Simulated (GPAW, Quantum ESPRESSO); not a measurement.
# Core-hole calculation of the P K edge in P (R-3m), part 4 of 4

Do two independent programs agree on the P K edge of P (R-3m)? The same cell and functional are run with XSpectra and with GPAW.

Quantum ESPRESSO 7.5 and GPAW 26.7.0; core-hole supercells, plane-wave PAW LDA.

So far. Step 10 (Ground state of the crystal (GPAW)): The mesh shows no gap, so the system is treated as a metal and the core electron is put at the Fermi level (neutral cell). Step 11 (Spectrum without a core hole, P atom 1 (GPAW)): Main maxima below 24 eV (height): 1.2 eV (1.67), 6.3 eV (1.49), 13.4 eV (0.86) and 19.1 eV (0.90). 

This is not the structure that P takes at ambient pressure and room temperature (space group No. 64); it is a model or a phase of other conditions.

**13. Spectrum with XCH, P atom 1 (GPAW)**

Level of this step: X-ray absorption from dipole matrix elements to empty bands, plane-wave PAW LDA (GPAW).

The holes are 6.0 Å apart. The excited electron is kept in the cell, where it fills the lowest empty states and screens the hole. After the field has converged, empty bands are computed with the density fixed and the dipole matrix elements are summed.

Contents of xas.py:

```python
import numpy as np
from ase import Atoms
from ase.parallel import parprint, paropen
from gpaw import GPAW, PW, FermiDirac, Mixer, MixerDif, setup_paths
from gpaw.test import gen
setup_paths.insert(0, '.')
gen('P', name='fch1s', xcname='LDA', corehole=(1, 0, 1), write_xml=True)
from gpaw.mpi import world
world.barrier()

atoms = Atoms('P12',
    cell=[[0, 5.97808738, 0],
     [5.17717553, 0.9963479, 3.12968001],
     [5.17717553, -0.9963479, -3.12968001]],
    scaled_positions=[[0.61354012, 0.15937962, 0.84062038],
     [0.61354012, 0.49271296, 0.17395371],
     [0.11354013, 0.32604629, 0.00728704],
     [0.61354012, 0.82604629, 0.50728704],
     [0.11354013, 0.65937962, 0.34062037],
     [0.11354013, 0.99271296, 0.67395371],
     [0.88645988, 0.34062037, 0.65937963],
     [0.88645988, 0.67395371, 0.99271296],
     [0.38645988, 0.50728704, 0.82604629],
     [0.88645988, 0.00728704, 0.32604629],
     [0.38645988, 0.84062037, 0.15937962],
     [0.38645988, 0.17395371, 0.49271296]],
    pbc=True)
atoms.calc = calc = GPAW(legacy_gpaw=True, mode=PW(500), xc='LDA', setups={0: 'fch1s'},
    kpts={'size': (5, 5, 5), 'gamma': True}, occupations=FermiDirac(0.1),
    charge=-1, mixer=Mixer(0.1, 5, 50), maxiter=150,
    convergence={'density': 0.0001}, txt='scf.txt')
energy = atoms.get_potential_energy() + calc.get_reference_energy()
ef = calc.get_fermi_level()
out = dict(energy=energy, fermi=ef, forces=atoms.get_forces().tolist())
parprint(f'all-electron energy {energy:.4f} eV, Fermi level {ef:.4f} eV')
ev = np.array([[calc.get_eigenvalues(k, s) for k in range(len(calc.get_ibz_k_points()))] for s in range(calc.get_number_of_spins())])
out['homo'], out['lumo'], out['counts'] = ev[ev < ef].max(), ev[ev > ef].min(), sorted(set((ev < ef).sum((0, 2)).tolist()))
out['filled'] = (ev[:, 0] < ef).sum(1).tolist()

from ase.units import Ha
from gpaw.xas import dipole_matrix_elements
nb = int(calc.get_number_of_electrons() / 2) + 118
top, nb = nb, nb + 8 + nb // 12
nscf = calc.fixed_density(kpts={'size': (6, 6, 6), 'gamma': True}, nbands=nb,
    convergence={'bands': top, 'eigenstates': 1e-5}, maxiter=60, txt='nscf.txt')
cell = atoms.cell.array
ops = [cell.T @ U.T @ np.linalg.inv(cell.T) for U in nscf.wfs.kd.symmetry.op_scc]
E = np.arange(-6, 34, 0.1)
fwhm = np.interp(E, [4, 25], [0.9, 3.5])
Y, X, zero, highest = 0, 0, 1e9, 1e9
for spin in range(nscf.get_number_of_spins()):
    wfs = nscf.wfs
    A = dipole_matrix_elements(wfs.setups[0])
    eps = np.zeros((wfs.kd.nibzkpts, nb))
    d = np.zeros((3, A.shape[1], wfs.kd.nibzkpts, nb), complex)
    for kpt in wfs.kpt_u:
        if kpt.s == spin and 0 in kpt.P_ani:
            eps[kpt.k] = kpt.eps_n * Ha
            d[:, :, kpt.k] = (kpt.weight * wfs.nspins / 2) ** 0.5 * np.inner(A, kpt.P_ani[0])
    world.sum(eps)
    world.sum(d)
    T = np.einsum('amkn,bmkn->abkn', d, d.conj()).real
    T = sum(np.einsum('ai,ijkn,bj->abkn', R, T, R) for R in ops) / len(ops)
    empty = eps > ef
    zero, highest = min(zero, eps[empty].min()), min(highest, eps[:, top - 1].min())
    lines = [(eps, T, empty)] if spin == 0 else lines + [(eps, T, empty)]
for eps, T, empty in lines:
    f = np.einsum('aakn->akn', T).reshape(3, -1)
    x = eps.ravel() - zero
    w = np.interp(x, E, fwhm) / 2.35482
    g = np.exp(-0.5 * ((E[:, None] - x) / w) ** 2) / (w * (2 * np.pi) ** 0.5)
    Y = Y + (f * empty.ravel()) @ g.T
    X = X + (f * ~empty.ravel()) @ g.T
out.update(E=E.round(2).tolist(), xas=Y.tolist(), xes=X.tolist(), zero=zero, valid=highest - zero, nk=len(eps), nb=nb)
for i in range(0, len(E), 10):
    parprint(f'{E[i]:7.2f}', *(f'{v:10.3e}' for v in Y[:, i]))
import json
with paropen('out.json', 'w') as f:
    json.dump(out, f)
```

Launch:

```
> OMP_NUM_THREADS=1 mpirun -n 4 gpaw python xas.py
```

Numbers of over 12 decimals in the logs are rounded to 6 here.

Output:

```text
Input parameters:
  charge: -1
  convergence: {density: 0.0001}
  kpts: {gamma: True,
         size: (5, 5, 5)}
  maxiter: 150
  mixer: {backend: pulay,
          beta: 0.1,
          method: separate,
          nmaxold: 5,
          weight: 50}
  mode: {ecut: 500.0,
         name: pw}
  occupations: {fixmagmom: False,
                name: fermi-dirac,
                width: 0.1}
  setups: {0: fch1s}

Initialize ...

[... PAW data sets ...]

Reference energy: -109113.708540  # eV

Spin-paired calculation

[... convergence settings ...]
Symmetries present (total): 2
  [... symmetry matrices ...]

125 k-points: 5 x 5 x 5 Monkhorst-Pack grid
39 k-points in the irreducible part of the Brillouin zone
       k-points in crystal coordinates                weights
   0:     0.00000000    0.00000000    0.00000000          1/125
   1:     0.00000000    0.20000000   -0.20000000          2/125
   2:     0.00000000    0.20000000    0.00000000          4/125
   3:     0.00000000    0.20000000    0.20000000          2/125
   4:     0.00000000    0.40000000   -0.40000000          2/125
   5:     0.00000000    0.40000000   -0.20000000          4/125
   6:     0.00000000    0.40000000    0.00000000          4/125
   7:     0.00000000    0.40000000    0.20000000          4/125
   8:     0.00000000    0.40000000    0.40000000          2/125
   9:     0.20000000   -0.40000000    0.40000000          2/125
          ...
  38:     0.40000000    0.40000000    0.40000000          4/125

Wave functions: Plane wave expansion
  Cutoff energy: 500.000 eV
  Number of coefficients (min, max): 4898, 4945
  Pulay-stress correction: 0.000000 eV/Ang^3 (de/decut=0.000000)
  Using FFTW library
  Wavefunction extrapolation:
    Improved wavefunction reuse through dual PAW basis

Occupation numbers: Fermi-Dirac:
  width: 0.1000  # eV

Eigensolver
   Davidson(niter=2)

Densities:
  Coarse grid: 32*32*32 grid
  Fine grid: 64*64*64 grid
  Total Charge: 0.000000

Density mixing:
  Method: separate
  Backend: pulay
  Linear mixing parameter: 0.1
  old densities: 5
  Width of damping distribution: 1.1
  Damping of long wavelength oscillations: 50

[... Hamiltonian set-up ...]
Number of atoms: 12
Number of atomic orbitals: 48
Number of bands in calculation: 41
Number of valence electrons: 61
Bands to converge: occupied

... initialized

Initializing position-dependent things.

Density initialized from atomic densities
Creating initial wave functions:
  41 bands from LCAO basis set

                 P
             P        P
          P       P        P
       P        P       P
            P        P
                 P

Atomic positions and initial magnetic moments

Positions:
   0 P      5.177176    2.989044   -2.132066    ( 0.0000,  0.0000,  0.0000)
   1 P      3.451450    3.985392    0.997614    ( 0.0000,  0.0000,  0.0000)
   2 P      1.725725    0.996348    0.997614    ( 0.0000,  0.0000,  0.0000)
   3 P      6.902901    3.985392    0.997614    ( 0.0000,  0.0000,  0.0000)
   4 P      5.177175    0.996348    0.997614    ( 0.0000,  0.0000,  0.0000)
   5 P      8.628626    0.996348    0.997614    ( 0.0000,  0.0000,  0.0000)
   6 P      5.177176    4.981740   -0.997614    ( 0.0000,  0.0000,  0.0000)
   7 P      8.628626    4.981740   -0.997614    ( 0.0000,  0.0000,  0.0000)
   8 P      6.902901    1.992696   -0.997614    ( 0.0000,  0.0000,  0.0000)
   9 P      1.725725    4.981740   -0.997614    ( 0.0000,  0.0000,  0.0000)
  10 P      5.177175    2.989044    2.132066    ( 0.0000,  0.0000,  0.0000)
  11 P      3.451450    1.992696   -0.997614    ( 0.0000,  0.0000,  0.0000)

Unit cell:
           periodic     x           y           z      points  spacing
  1. axis:    yes    0.000000    5.978087    0.000000    32     0.1780
  2. axis:    yes    5.177176    0.996348    3.129680    32     0.1674
  3. axis:    yes    5.177176   -0.996348   -3.129680    32     0.1674

  Lengths:   5.978087   6.131130   6.131130
  Angles:   64.782857  99.352407  80.647593

Effective grid spacing dv^(1/3) = 0.1808

iter:   1   -85.788189
iter:   2   -83.353377   -1.33  -0.95
iter:   3   -82.073149   -1.32  -1.05
iter:   4   -82.062179   -2.65  -1.24
iter:   5   -81.980667   -2.63  -1.39
iter:   6   -81.997949   -2.43  -2.00
iter:   7   -81.955727   -3.13  -2.05
iter:   8   -81.956968   -4.53  -2.53
iter:   9   -81.954737c  -4.09  -2.59
iter:  10   -81.954686c  -5.35  -3.09
iter:  11   -81.954770c  -5.25  -3.24
iter:  12   -81.954657c  -5.62  -3.32
iter:  13   -81.954653c  -6.82  -3.74
iter:  14   -81.954652c  -6.67  -3.85
iter:  15   -81.954649c  -7.43c -4.12c

Converged after 15 iterations.

Dipole moment: (-0.000001, 0.054568, 0.118633) |e|*Ang

Energy contributions relative to reference atoms: (reference = -109113.708540)

Kinetic:        +76.843105
Potential:      -71.292160
External:        +0.000000
XC:             -87.060428
Entropy (-ST):   -0.139124
Local:           -0.375603
SIC:             +0.000000
--------------------------
Free energy:    -82.024211
Extrapolated:   -81.954649

Showing only first 2 kpts
 Kpt  Band  Eigenvalues  Occupancy
  0    28      7.95486    1.99975
  0    29      8.01728    1.99953
  0    30      8.35788    1.98580
  0    31      8.68079    1.69397

  1    28      6.98180    2.00000
  1    29      8.02908    1.99947
  1    30      9.37134    0.01103
[...]
Fermi level: 8.85191

No gap
No difference between direct/indirect transitions

Forces in eV/Ang:
  0 P     0.00000   -0.02171   -0.53133
  1 P    -0.00039   -0.00718   -0.31822
  2 P     0.11425    0.08083   -0.54026
  3 P     0.00039   -0.00718   -0.31822
  4 P     0.00000   -0.13302   -0.53533
  5 P    -0.11425    0.08083   -0.54026
  6 P     0.00000    0.63089    0.77651
  7 P    -0.16912    0.08862    0.20734
  8 P     0.60268   -0.31846    0.67429
  9 P     0.16912    0.08862    0.20734
 10 P     0.00000   -0.16418    0.23500
 11 P    -0.60268   -0.31846    0.67429
Scalar-relativistic atomic LDA calculation for P (Phosphorus, Z=15)
Core hole in 1s state (1s occupation: 1.0)
450 radial gridpoints.
|------------------------------------------------|
|------------------------------------------------|
[... the atom generator's iteration count ...]

Energy contributions:
-------------------------
Kinetic:     +261.768075
XC:           -17.966184
Potential:   -505.274962
-------------------------
Total:       -261.473071

state      eigenvalue         ekin         rmax
-----------------------------------------------
1s^1.0 :   -82.316117   109.824186        0.067
2s^2.0 :    -7.841975    17.549438        0.402
2p^6.0 :    -6.203561    17.373857        0.327
3s^2.0 :    -0.984498     2.880452        1.418
3p^3.0 :    -0.625684     2.280322        1.541
-----------------------------------------------
(units: Bohr and Hartree)

Generating PAW setup
Kinetic energy of the core from tauc = 249.749155
Cutoffs:
rc(s)=1.800
rc(p)=1.800
rc(d)=1.800
rc(vbar)=1.620
rc(comp)=1.800
rc(nct)=1.800

Kinetic energy of the core states: 249.166204
Charge: 1.0
Core electrons: 9.0
Valence electrons: 5.0
Pseudo-core charge: 0.082129
Shape function alpha=3.086
Pseudo-electron charge 5.474914
state    eigenvalue         norm
--------------------------------
3s(2) :    -0.984498     1.193424
*s    :     0.015502
3p(3) :    -0.625684     1.001979
*p    :     0.374316
*d    :     0.000000
--------------------------------

Diagonalizing with gridspacing h=0.050

state   all-electron     PAW
-------------------------------
3s:      -0.984498    -0.984928
3p:      -0.625684    -0.626173
*d:                   -0.152187
*f:                   -0.017358
-------------------------------
all-electron energy -109195.6632 eV, Fermi level 8.8519 eV
[...]
31.00  1.893e-06  1.899e-06  2.821e-06
  32.00  2.185e-06  2.175e-06  3.399e-06
  33.00  2.542e-06  2.512e-06  3.880e-06
```

The P K spectrum, P atom 1, excited-electron core hole (neutral cell) (energy from the lowest empty level; intensity scaled to a mean of 1 over the first 20 eV; polarised curves are means over the symmetry-equivalent atoms):

```tsv
E (eV)	isotropic	ε ⊥ c	ε ∥ c
-2.0	0.00	0.00	0.00
-1.4	0.00	0.00	0.00
-0.8	0.05	0.05	0.05
-0.2	0.85	0.91	0.74
0.4	2.43	2.63	2.02
1.0	2.55	2.68	2.30
1.6	1.85	1.87	1.81
2.2	1.63	1.75	1.38
2.8	1.46	1.58	1.21
3.4	1.26	1.31	1.15
4.0	1.18	1.24	1.06
4.6	1.24	1.25	1.22
5.2	1.24	1.18	1.36
5.8	1.17	1.08	1.35
6.4	1.08	1.00	1.23
7.0	0.87	0.85	0.90
7.6	0.61	0.64	0.57
8.2	0.47	0.51	0.39
8.8	0.46	0.50	0.37
9.4	0.49	0.53	0.42
10.0	0.54	0.57	0.49
10.6	0.61	0.63	0.58
11.2	0.70	0.71	0.70
11.8	0.79	0.79	0.80
12.4	0.84	0.85	0.83
13.0	0.85	0.86	0.82
13.6	0.82	0.84	0.79
14.2	0.77	0.78	0.75
14.8	0.71	0.71	0.70
15.4	0.68	0.69	0.68
16.0	0.70	0.71	0.68
16.6	0.76	0.78	0.72
17.2	0.82	0.85	0.77
17.8	0.87	0.90	0.82
18.4	0.89	0.92	0.83
19.0	0.87	0.90	0.80
19.6	0.82	0.86	0.74
20.2	0.77	0.82	0.68
20.8	0.73	0.78	0.63
21.4	0.69	0.73	0.60
22.0	0.65	0.69	0.59
22.6	0.62	0.64	0.59
23.2	0.61	0.61	0.60
23.8	0.60	0.60	0.62
24.4	0.61	0.59	0.65
25.0	0.62	0.59	0.67
25.6	0.63	0.59	0.69
26.2	0.63	0.59	0.70
26.8	0.61	0.58	0.69
```

Main maxima below 24 eV (height): 0.7 eV (2.69), 4.9 eV (1.26), 12.8 eV (0.85) and 18.3 eV (0.89). 

The total-energy difference is 2147.88 eV. With the free-atom term of -15.84 eV for this edge, the photon energy is 2132.04 eV.

**14. The two programs side by side**

The line shapes differ (Lorentzian half width 0.4 eV up to 4 eV, rising linearly to 1.75 eV at 25 eV (not a setting of the program: the run's 0.4 eV curve was folded afterwards with a further Lorentzian above 4 eV), against Gaussian full width 0.9 eV up to 4 eV, rising linearly to 3.5 eV at 25 eV), so both get a further Gaussian of 1.5 eV full width before they are compared; the Lorentzian tails remain.

```tsv
E (eV)	XSpectra	GPAW
-2.00	0.15	0.01
-1.25	0.31	0.13
-0.50	0.78	0.70
0.25	1.51	1.70
1.00	1.86	2.16
1.75	1.74	1.89
2.50	1.54	1.56
3.25	1.39	1.34
4.00	1.30	1.24
4.75	1.25	1.22
5.50	1.17	1.18
6.25	1.05	1.06
7.00	0.88	0.85
7.75	0.72	0.62
8.50	0.63	0.50
9.25	0.62	0.50
10.00	0.65	0.55
10.75	0.71	0.64
11.50	0.77	0.74
12.25	0.82	0.81
13.00	0.83	0.83
13.75	0.81	0.80
14.50	0.78	0.74
15.25	0.76	0.71
16.00	0.77	0.72
16.75	0.80	0.78
17.50	0.83	0.84
18.25	0.84	0.87
19.00	0.82	0.85
19.75	0.78	0.81
20.50	0.75	0.75
21.25	0.71	0.70
22.00	0.68	0.66
22.75	0.65	0.63
23.50	0.64	0.61
24.25	0.63	0.61
25.00	0.63	0.62
25.75	0.63	0.62
26.50	0.62	0.62
```

```tsv
	XSpectra	GPAW
k mesh of the spectrum	5×6×6	6×6×6
cutoff (eV)	544	500
highest intensity below 16 eV after the common broadening, eV (height)	1.1 (1.87)	1.0 (2.16)
zero, corrected photon energy (eV)	2132.3	2132.0
core time, hole field and spectrum	17 min	–
```

**15. With and without the hole**

XSpectra's curves. Both curves are counted from their own zero, so only the shift of weight within the empty states shows.

```tsv
E (eV)	no hole	XCH
-2.0	0.07	0.11
-1.0	0.14	0.25
0.0	0.53	1.30
1.0	1.39	2.05
2.0	1.43	1.59
3.0	1.50	1.35
4.0	1.33	1.21
5.0	1.28	1.26
6.0	1.47	1.13
7.0	1.27	0.89
8.0	0.90	0.58
9.0	0.63	0.54
10.0	0.64	0.61
11.0	0.64	0.69
12.0	0.85	0.88
13.0	0.85	0.89
14.0	0.93	0.85
15.0	0.76	0.71
16.0	0.71	0.72
17.0	0.73	0.87
18.0	0.97	0.99
19.0	0.98	0.92
20.0	0.91	0.81
21.0	0.89	0.77
22.0	0.77	0.69
23.0	0.70	0.63
24.0	0.64	0.64
25.0	0.70	0.70
26.0	0.75	0.73
27.0	0.68	0.64
28.0	0.64	0.60
29.0	0.54	0.52
30.0	0.49	0.50
31.0	0.43	0.50
32.0	0.50	0.68
```

With each curve scaled to its own mean, the area from −2 to 6 eV with the hole is 9.6 against 8.4, and the centre of weight from −1 to 20 eV moves by -0.5 eV (first and strongest maxima below 20 eV: 1.2 eV (1.46), 2.5 eV (1.54) and 6.0 eV (1.47) without the hole, 0.7 eV (2.15), 5.0 eV (1.27) and 18.2 eV (1.00) with it); the shape changes all the same, by 26 % r.m.s.

**16. What came out**

| Item | Value |
| --- | --- |
| absorber and edge | P K, atom 1 of the ground-state input (counted from 1) |
| surroundings | 3 P at 2.29 Å (pyramidal, site symmetry 3m) |
| highest intensity below 16 eV (XSpectra, narrow line) | 0.7 eV above the zero, height 2.15 |
| photon energy of the zero, with the added terms | 2132.3 eV (raw 2148.2 eV; LDA puts this hole about 8 eV below PBE, itself good to a few eV) |

The two programs agree closely: 10 % r.m.s. remains over the first 14 eV after a relative shift of 0.0 eV, and their photon-energy zeros differ by 0.3 eV. What differs may come from the PAW partial waves, meshes, cutoffs and line shapes. In XSpectra the P K edge of atom 1, with 3 P at 2.29 Å (pyramidal, site symmetry 3m), has its highest intensity of the first 16 eV at 0.7 eV above the zero, near 2133 eV in photon energy (LDA puts this hole about 8 eV below PBE, itself good to a few eV), 2.2 times the mean level of the first 20 eV (Lorentzian half width 0.4 eV). In XSpectra: With each curve scaled to its own mean, the area from −2 to 6 eV with the hole is 9.6 against 8.4, and the centre of weight from −1 to 20 eV moves by -0.5 eV (first and strongest maxima below 20 eV: 1.2 eV (1.46), 2.5 eV (1.54) and 6.0 eV (1.47) without the hole, 0.7 eV (2.15), 5.0 eV (1.27) and 18.2 eV (1.00) with it); the shape changes all the same, by 26 % r.m.s. In GPAW: With each curve scaled to its own mean, the area from −2 to 6 eV with the hole is 10.0 against 8.7, and the centre of weight from −1 to 20 eV moves by -0.6 eV: the hole pulls the absorber's empty states down. In XSpectra, at the P K edge of atom 1 polarisation matters most near 0.4 eV, where the curves differ by 0.5 on this scale. 3 further runs of this session are left out of this account as redundant. The unit cell's mesh shows no gap over 0.35 eV. That is right for a metallic compound; for a small-gap or correlated insulator it would be the fault of the functional or of the assumed magnetic order, and the hole would be screened too well. The holes are only 6.0 Å apart, so the shape is probably not converged with cell size; no larger cell was run here. The structure is a computed Materials Project entry and may be a hypothetical form.

[Banner, clock and machine lines of the logs are left out without a mark of their own.]

[Logs are printed without paths, hosts, clocks, repeated set-up lines and the standing remarks that a program may print on its own settings, such as how far it seeks lower states.]

[Hosts, paths, dates, database ids (printed as entryN), source tags and the programs' standing remarks are cut or masked in the printed files.]

[Lists of maxima count a maximum above −3 eV only where it reaches 4 % of the highest in the window and stands out from its surroundings by 2 % of it (1.5 % where it reaches 55 %); shoulders and weaker maxima are passed over, and of the rest the first, up to two pre-edge ones and the few strongest are named.]
